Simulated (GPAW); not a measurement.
# Optical response of TiAl3

Aim: the dielectric function of TiAl3, and the optical constants that follow from it.

Main program and level: GPAW 26.7.0; DFT, PBE, plane-wave PAW (GPAW data sets), scalar-relativistic, RPA, optical limit.

This is a report of a sequence of runs, with most program output left out.

**1. The starting structure**

Symmetry: I4/mmm, No. 139, tetragonal system. The conventional cell has a = 3.822 Å, b = 3.822 Å, c = 8.561 Å, α = 90.00°, β = 90.00°, γ = 90.00°. Nearest to Ti lie 12 Al at 2.70 to 2.87 Å. Al has 8 Al at 2.70 to 2.87 Å and 4 Ti at 2.87 Å nearest. Nearest to Al lie 4 Ti at 2.70 Å and 8 Al at 2.87 Å. Farther neighbours are not listed.

**2. Ground state**

First the ground state: is it a metal or has it a gap?

This step: DFT, PBE, plane-wave PAW (GPAW data sets), scalar-relativistic, ground state (GPAW 26.7.0).

Contents of gs.py:

```python
from ase import Atoms
from ase.dft.bandgap import bandgap
from gpaw import GPAW, PW, FermiDirac

atoms = Atoms(['Ti', 'Al', 'Al', 'Al'],
              cell=[[-1.911106771300, 1.911106771300, 4.280668794700],
                    [1.911106771300, -1.911106771300, 4.280668794700],
                    [1.911106771300, 1.911106771300, -4.280668794700]],
              scaled_positions=[[0.000000000000, 0.000000000000, 0.000000000000],
                                [0.250000000000, 0.750000000000, 0.500000000000],
                                [0.750000000000, 0.250000000000, 0.500000000000],
                                [0.500000000000, 0.500000000000, 0.000000000000]],
              pbc=[True, True, True])
atoms.calc = GPAW(mode=PW(500), xc='PBE', kpts={'size': (8, 8, 8), 'gamma': True},
                  occupations=FermiDirac(0.05), maxiter=150, txt='gs.txt')
print('energy (eV)', atoms.get_potential_energy())
print('Fermi level (eV)', atoms.calc.get_fermi_level())
print('valence electrons', atoms.calc.get_number_of_electrons())
print('gap (eV)', bandgap(atoms.calc, output=None)[0])
print('direct gap (eV)', bandgap(atoms.calc, direct=True, output=None)[0])
atoms.calc.write('gs.gpw')
```

Command:

```sh
> OMP_NUM_THREADS=1 python gs.py
```

Wall time 39 s (1 thread of Arm Neoverse V2, shared host); peak memory 0.19 GiB.

Read-outs, printed or worked out from the files:

```
energy       : -19.44 eV
Fermi energy : 7.742 eV
electrons    : 21
```

There are states at the Fermi level within the smearing, so the occupations stay smeared and the carriers get a Drude term.

**3. Ground state**

The self-consistent density comes first; it also tells whether there is a gap, which decides the occupations and the need for a Drude term.

The cell differs from the one that the last finished run ended in (a 5.062 → 4.959 Å, b 5.062 → 4.959 Å, c 5.062 → 4.959 Å).

gs.py: that of step 2 with these lines changed.

```diff
@@ -5,5 +5,5 @@
 atoms = Atoms(['Ti', 'Al', 'Al', 'Al'],
-              cell=[[-1.911106771300, 1.911106771300, 4.280668794700],
-                    [1.911106771300, -1.911106771300, 4.280668794700],
-                    [1.911106771300, 1.911106771300, -4.280668794700]],
+              cell=[[-1.872093645400, 1.872093645400, 4.193283687300],
+                    [1.872093645400, -1.872093645400, 4.193283687300],
+                    [1.872093645400, 1.872093645400, -4.193283687300]],
               scaled_positions=[[0.000000000000, 0.000000000000, 0.000000000000],
```

Command:

```sh
> OMP_NUM_THREADS=1 python gs.py
```

Elapsed: 38 s, on 1 thread; peak memory 0.19 GiB.

This step gave:

- energy: -19.29 eV
- Fermi energy: 8.345 eV

There are states at the Fermi level within the smearing, so the occupations stay smeared and the carriers get a Drude term.

**4. Bands for the response**

At the fixed density, many empty bands are solved on the mesh of the response, since the spectrum sums over them.

This step: DFT, PBE, plane-wave PAW (GPAW data sets), scalar-relativistic, bands at fixed density (GPAW 26.7.0).

Contents of nscf.py:

```python
from ase.dft.bandgap import bandgap
from gpaw import GPAW, FermiDirac

calc = GPAW('gs.gpw').fixed_density(kpts={'size': (16, 16, 16), 'gamma': True}, nbands=46, convergence={'bands': 40},
                                    occupations=FermiDirac(0.05), txt='nscf.txt')
print('gap (eV)', bandgap(calc, output=None)[0])
print('direct gap (eV)', bandgap(calc, direct=True, output=None)[0])
print('top band over the Fermi level (eV)', min(calc.get_eigenvalues(kpt=k)[39] for k in range(len(calc.get_ibz_k_points()))) - calc.get_fermi_level())
calc.write('full.gpw', mode='all')
```

Command:

```sh
> OMP_NUM_THREADS=1 python nscf.py
```

Elapsed: 11 min, on 1 thread; peak memory 0.69 GiB.

**5. Spectrum**

The spectrum is a sum over vertical transitions between filled and empty bands at the fixed density, so many empty bands are needed.

This step: DFT, PBE, plane-wave PAW (GPAW data sets), scalar-relativistic, RPA, optical limit (GPAW 26.7.0).

Contents of df.py:

```python
from gpaw.response.df import DielectricFunction

df = DielectricFunction('full.gpw', frequencies={'type': 'nonlinear', 'domega0': 0.03, 'omega2': 8},
                        ecut=50,
                        eta=0.15,
                        nbands=40,
                        rate=0.05,
                        txt='df.txt')
for direction in ['x', 'z']:
    df.get_dielectric_function(xc='RPA', direction=direction, filename=f'df_{direction}.csv')
```

Command:

```sh
> OMP_NUM_THREADS=1 python df.py
```

It took 2.1 min on 1 thread; peak memory 0.31 GiB.

Some rows of df_x.csv (energy; Re and Im without local fields; Re and Im with them):

```text
0.000000, 7933.544281, -0.000000, 7933.308385, -0.000000
0.460735, -56.202544, 34.873857, -56.433387, 34.795266
0.943989, -0.674058, 18.220686, -0.775117, 18.253449
1.451455, 10.281747, 15.052121, 9.884609, 14.931778
1.984998, 15.914318, 18.203908, 15.599381, 17.660022
2.546682, 6.782711, 23.672225, 6.951185, 23.422925
3.138794, 4.412405, 21.901335, 4.713475, 21.175485
3.763875, -1.011675, 17.589029, -0.259727, 17.810560
4.424758, -1.863056, 17.290744, -1.921173, 17.877379
5.124608, -8.662017, 14.197888, -8.650088, 14.358697
5.866977, -9.457159, 8.021577, -9.537074, 8.216078
6.655862, -7.238468, 4.211891, -7.304226, 4.307460
7.495775, -5.383903, 2.233851, -5.480866, 2.276659
8.391833, -3.833576, 1.330297, -3.893661, 1.351196
9.349861, -2.765490, 0.941032, -2.807599, 0.957671
10.376517, -1.981948, 0.541193, -2.025041, 0.559508
11.479449, -1.354966, 0.369426, -1.394045, 0.387666
12.667487, -0.852869, 0.236454, -0.905162, 0.251661
13.950874, -0.491815, 0.176555, -0.538261, 0.179026
```

Sum at mesh points, not converged in k. The Im ε by photon energy; read off at these points:

```csv
photon energy (eV),E ∥ x,E ∥ z
0.500,31.1,26.3
0.750,24.3,17.4
1.000,17.6,13.5
1.250,16.2,16.8
1.500,15.0,23.4
1.750,15.6,29.4
2.000,18.0,27.3
2.250,23.7,27.0
2.356,24.8,24.5
2.500,23.9,20.2
2.750,21.7,20.8
3.000,20.6,19.5
3.250,21.9,16.2
3.500,20.1,13.8
3.750,17.9,13.2
4.000,18.1,13.7
4.250,18.0,14.8
4.500,18.1,17.8
4.750,18.9,20.5
4.934,16.8,21.8
5.000,15.9,21.7
5.250,13.4,18.5
5.500,11.4,14.3
5.750,9.26,11.5
6.000,7.26,9.01
6.250,5.95,6.78
6.500,4.75,4.83
6.750,4.05,3.63
7.000,3.44,2.97
7.250,2.84,2.41
7.500,2.27,1.98
7.750,2.00,1.75
8.000,1.73,1.53
8.250,1.46,1.33
8.500,1.28,1.19
8.750,1.17,1.08
9.000,1.06,0.973
9.250,1.00,0.871
9.500,0.888,0.756
9.750,0.798,0.712
10.000,0.695,0.602
10.250,0.596,0.529
10.500,0.535,0.505
10.750,0.494,0.426
11.000,0.464,0.393
11.250,0.413,0.345
11.500,0.384,0.326
11.750,0.339,0.301
12.000,0.315,0.292
12.250,0.296,0.276
12.500,0.272,0.260
12.750,0.246,0.231
13.000,0.230,0.208
13.250,0.229,0.195
13.500,0.214,0.190
13.750,0.195,0.182
```

Values under 1 per cm are given as 1; sum at mesh points, not converged in k. Absorption coefficient against photon energy:

```csv
photon energy (eV),E ∥ x (1/cm),E ∥ z (1/cm)
0.492,3.6e5,2.8e5
1.010,2.9e5,1.7e5
1.486,3.0e5,3.4e5
1.985,4.0e5,6.3e5
2.508,7.5e5,7.7e5
3.018,8.7e5,9.5e5
3.510,1.1e6,9.2e5
3.980,1.2e6,9.5e5
4.516,1.5e6,1.2e6
4.981,1.8e6,1.8e6
5.515,1.9e6,2.1e6
6.021,2.0e6,2.1e6
6.494,1.9e6,2.1e6
6.985,1.9e6,2.0e6
7.496,1.8e6,1.9e6
8.026,1.8e6,1.8e6
8.516,1.7e6,1.7e6
9.023,1.6e6,1.7e6
9.483,1.6e6,1.6e6
10.026,1.6e6,1.6e6
10.519,1.5e6,1.5e6
11.029,1.4e6,1.4e6
11.479,1.4e6,1.4e6
12.023,1.3e6,1.3e6
12.504,1.3e6,1.3e6
13.000,1.2e6,1.2e6
13.512,1.1e6,1.1e6
```

Sum at mesh points, not converged in k. Loss function −Im 1/ε at q → 0 against energy loss; read off at these points:

```csv
energy loss (eV),E ∥ x,E ∥ z
0.5,0.0108,0.0198
1.0,0.0564,0.0386
1.5,0.0444,0.0232
2.0,0.0316,0.0329
2.5,0.0379,0.0490
3.0,0.0461,0.0513
3.5,0.0496,0.0727
4.0,0.0553,0.0697
4.5,0.0544,0.0536
5.0,0.0493,0.0443
5.5,0.0516,0.0438
6.0,0.0535,0.0459
6.5,0.0569,0.0427
7.0,0.0635,0.0483
7.5,0.0647,0.0534
8.0,0.0737,0.0641
8.5,0.0825,0.0743
9.0,0.0985,0.0854
9.5,0.111,0.0945
10.0,0.119,0.103
10.5,0.133,0.122
11.0,0.161,0.137
11.5,0.186,0.165
12.0,0.221,0.212
12.5,0.269,0.261
13.0,0.341,0.307
13.5,0.456,0.428
```

Sum at mesh points, not converged in k. Reflectivity at normal incidence against photon energy; read off at these points:

```csv
photon energy (eV),E ∥ x (%),E ∥ z (%)
0.50,84.9,77.6
1.00,50.2,42.4
1.50,43.6,52.1
2.00,47.3,54.7
2.28,52.0,56.2
2.50,52.7,52.4
3.00,50.9,53.3
3.50,53.6,47.3
4.00,52.0,44.1
4.50,54.6,48.5
5.00,62.5,59.0
5.50,65.9,67.2
6.00,69.8,70.9
6.50,72.3,76.9
7.00,73.0,78.2
7.50,75.8,79.4
8.00,75.9,78.7
8.50,76.6,78.5
9.00,75.7,78.2
9.50,75.5,78.8
10.00,76.7,79.5
10.38,77.7,78.6
10.50,77.5,78.9
11.00,76.5,79.7
11.25,76.9,80.3
11.50,76.6,79.4
12.00,76.6,77.8
12.50,76.0,76.8
13.00,75.3,77.5
13.50,73.1,75.3
```

Sum at mesh points, not converged in k. The Im ε, E ∥ x by photon energy; read off at these points:

```csv
photon energy (eV),without local fields,with local fields
0.50,31.2,31.1
1.00,17.5,17.6
1.50,15.2,15.0
2.00,18.6,18.0
2.36,25.3,24.8
2.50,24.2,23.9
3.00,21.1,20.6
3.50,20.4,20.1
4.00,17.7,18.1
4.50,17.7,18.1
5.00,15.7,15.9
5.50,11.1,11.4
6.00,7.10,7.26
6.50,4.65,4.75
7.00,3.33,3.44
7.50,2.23,2.27
8.00,1.70,1.73
8.50,1.26,1.28
9.00,1.04,1.06
9.50,0.870,0.888
10.00,0.672,0.695
10.50,0.517,0.535
11.00,0.448,0.464
11.50,0.366,0.384
12.00,0.296,0.315
12.50,0.254,0.272
13.00,0.225,0.230
13.50,0.208,0.214
```

Optical constants at common wavelengths, from n + ik = √ε:

```csv
wavelength (nm),n x,k x,R (%) x,1/α x,n z,k z,R (%) z,1/α z
1550,2.83,3.973,62.8,31 nm,3.06,2.575,47.1,48 nm
1064,3.41,2.460,46.5,34 nm,4.59,1.651,45.9,51 nm
633,4.38,1.961,46.6,26 nm,4.42,3.133,54.9,16 nm
532,4.41,2.798,52.4,15 nm,3.72,3.394,56.0,12 nm
450,3.74,2.904,51.6,12 nm,3.54,2.946,51.7,12 nm
405,3.62,2.855,50.9,11 nm,3.03,3.078,52.9,10 nm
248,2.19,3.626,62.5,5.4 nm,2.98,3.639,59.0,5.4 nm
```

A polished face would reflect 53 % of daylight and look light grey (CIE x = 0.311, y = 0.334 under D65).

**6. Results**

What this shows: At this level (PBE, RPA) TiAl3 is a metal. The mesh is too coarse to trust the carriers' weight, the reflectivity or the colour to better than tens of per cent. A polished face would reflect 53 % of daylight and look light grey (CIE x = 0.311, y = 0.334 under D65). The carriers' damping of 0.05 eV is typed, not computed; it shapes the response at the lowest energies. The atoms keep their fractional positions in the strained cell; they aren't relaxed. In this version of GPAW the matrix elements of the optical limit are incomplete, which can lower ε − 1 by up to a tenth where first-row anions or d states rule, and shift it by more in d metals. GPAW's carrier term has the form −ωp²/(ω + i·rate)², which damps like twice the rate and fails at low energy, so the curves leave the lowest energies out. The sum runs over mesh points 0.15 Å⁻¹ apart with no interpolation, so peaks are partly noise of the mesh, and the Drude plasma energy, a sum over the Fermi surface, isn't converged. Besides steps told in other documents, this task had 4 steps that ran out of time; those not told in a step above aren't shown.

[Machine, clock and banner lines and Python warnings are left out of the logs.]

[Logs are printed without paths, hosts, clocks, repeated set-up lines and the standing remarks that a program may print on its own settings, such as how far it seeks lower states.]

[Hosts, paths, dates, database ids (printed as entryN), source tags and the programs' standing remarks are cut or masked in the printed files.]
